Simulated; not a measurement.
# Direct or indirect: NaScSe2 (R-3m)

```yaml
crystal:
  lattice:
    - [1.95955, 1.13135, 6.90267]
    - [-1.95955, 1.13135, 6.90267]
    - [0.00000, -2.26269, 6.90267]
  atoms:
    - { symbol: Se, position: [0.76042, 0.76042, 0.76042] }
    - { symbol: Se, position: [0.23958, 0.23958, 0.23958] }
    - { symbol: Sc, position: [0.50000, 0.50000, 0.50000] }
    - { symbol: Na, position: [0.00000, 0.00000, 0.00000] }
```

Method: PBE, independent particles, without spin-orbit coupling, line width 0.1 eV (Gaussian). The band structure gives a fundamental gap of 1.27 eV. The spectrum of vertical transitions near the edge:

| E (eV) | Im ε, E ∥ xy | Im ε, E ∥ z |
| --- | --- | --- |
| 0.78 | 0.00 | 0.00 |
| 0.90 | 0.00 | 0.00 |
| 1.02 | 0.00 | 0.00 |
| 1.14 | 0.00 | 0.00 |
| 1.26 | 0.00 | 0.00 |
| 1.38 | 0.00 | 0.00 |
| 1.50 | 0.00 | 0.00 |
| 1.62 | 0.00 | 0.00 |
| 1.74 | 0.00 | 0.00 |
| 1.86 | 0.30 | 0.00 |
| 1.98 | 2.35 | 0.03 |
| 2.10 | 5.21 | 0.06 |
| 2.22 | 6.87 | 0.20 |
| 2.34 | 8.73 | 0.91 |
| 2.46 | 12.36 | 2.60 |
| 2.58 | 16.33 | 5.32 |
| 2.70 | 15.30 | 6.54 |
| 2.82 | 10.11 | 6.10 |
| 2.94 | 6.74 | 5.26 |
| 3.06 | 5.19 | 4.78 |
| 3.18 | 4.38 | 4.56 |

Question: Is the gap direct or indirect, and about where do vertical transitions set in?

Answer: Indirect, by the band path, whose least direct gap is 1.93 eV. The curves fit this: they stay near zero above 1.27 eV and rise only from about 1.9 eV, though a forbidden direct transition would look alike. Lines are broadened by 0.1 eV, which spreads the edge, and phonons, which would give weak absorption from the fundamental gap up, are left out.

Measured cost of the runs behind these results (PBE, NaScSe2, 4 atoms, k-mesh 7×7×7, cutoff 420 eV), all on 4 threads of Intel Xeon Platinum 8488C (Sapphire Rapids), shared host:

| run | dense mesh | wall time |
| --- | --- | --- |
| SCF and bands | – | 2.6 s |
| SCF and optical response | 8×8×8 | 68 s |

[Logs are printed without paths, hosts, clocks, repeated set-up lines and the standing remarks that a program may print on its own settings, such as how far it seeks lower states.]
